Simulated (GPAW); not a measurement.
SiC (F-43m), treated twice.

Symmetry: F-43m, No. 216, cubic system. The conventional cell has a = 4.358 Å, b = 4.358 Å, c = 4.358 Å, α = 90.00°, β = 90.00°, γ = 90.00°. Si has 4 C at 1.89 Å nearest. Nearest to C lie 4 Si at 1.89 Å. Farther neighbours are not listed.

```xyz
2
Lattice="0.0000 2.1790 2.1790 2.1790 0.0000 2.1790 2.1790 2.1790 0.0000" Properties=species:S:1:pos:R:3 pbc="T T T"
Si    0.0000    0.0000    0.0000
C     1.0895    1.0895    1.0895
```

The cell and positions come from the Crystallography Open Database and are kept as given unless a step says otherwise.

The first (GPAW, G0W0 on PBE, PAW, 6×6×6 mesh, 108 bands, screening to 175 eV, Godby-Needs plasmon pole) moved the gap on the mesh from 1.35 eV to 2.17 eV.

Question: What gap does the second give (GPAW, G0W0 with rALDA vertex on PBE, PAW, 6×6×6 mesh, 50 bands, screening to 105 eV, Godby-Needs plasmon pole)?

2.18 eV, that is +0.01 eV from the first. 

These stock PAW sets were not made for GW.

In the G0W0 with rALDA vertex run levels were corrected at 2 k points alone, so a gap called «on the mesh» is the least over those, and an edge elsewhere would be missed.

Wall times in the study that this comes from, which may hold more runs than are used here (GPAW, PBE, SiC, 2 atoms, k-mesh 6×6×6, cutoff 600 eV), all on 8 MPI ranks of Intel Xeon at 2.50GHz (Skylake/Cascade Lake), shared host:

| run | bands | screening cutoff | frequencies | wall time |
| --- | --- | --- | --- | --- |
| states at fixed density | 118 | – | – | 10 s |
| GW | 108 | 175 eV | plasmon pole | 3.7 min |
| GW | 50 | 105 eV | plasmon pole | 59 s |

Each time is that of one step. Some steps read the files of earlier runs, which need not all be listed here.

[Paths, hosts, dates, memory and timing lines, banners, echoed tables and standing remarks are left out of the program output.]

[Logs are printed without paths, hosts, clocks, repeated set-up lines and the standing remarks that a program may print on its own settings, such as how far it seeks lower states.]

[Runs of the session that timed out or met a known fault of the program may be left out.]

[Hosts, paths, dates, database ids (printed as entryN), source tags and the programs' standing remarks are cut or masked in the printed files.]
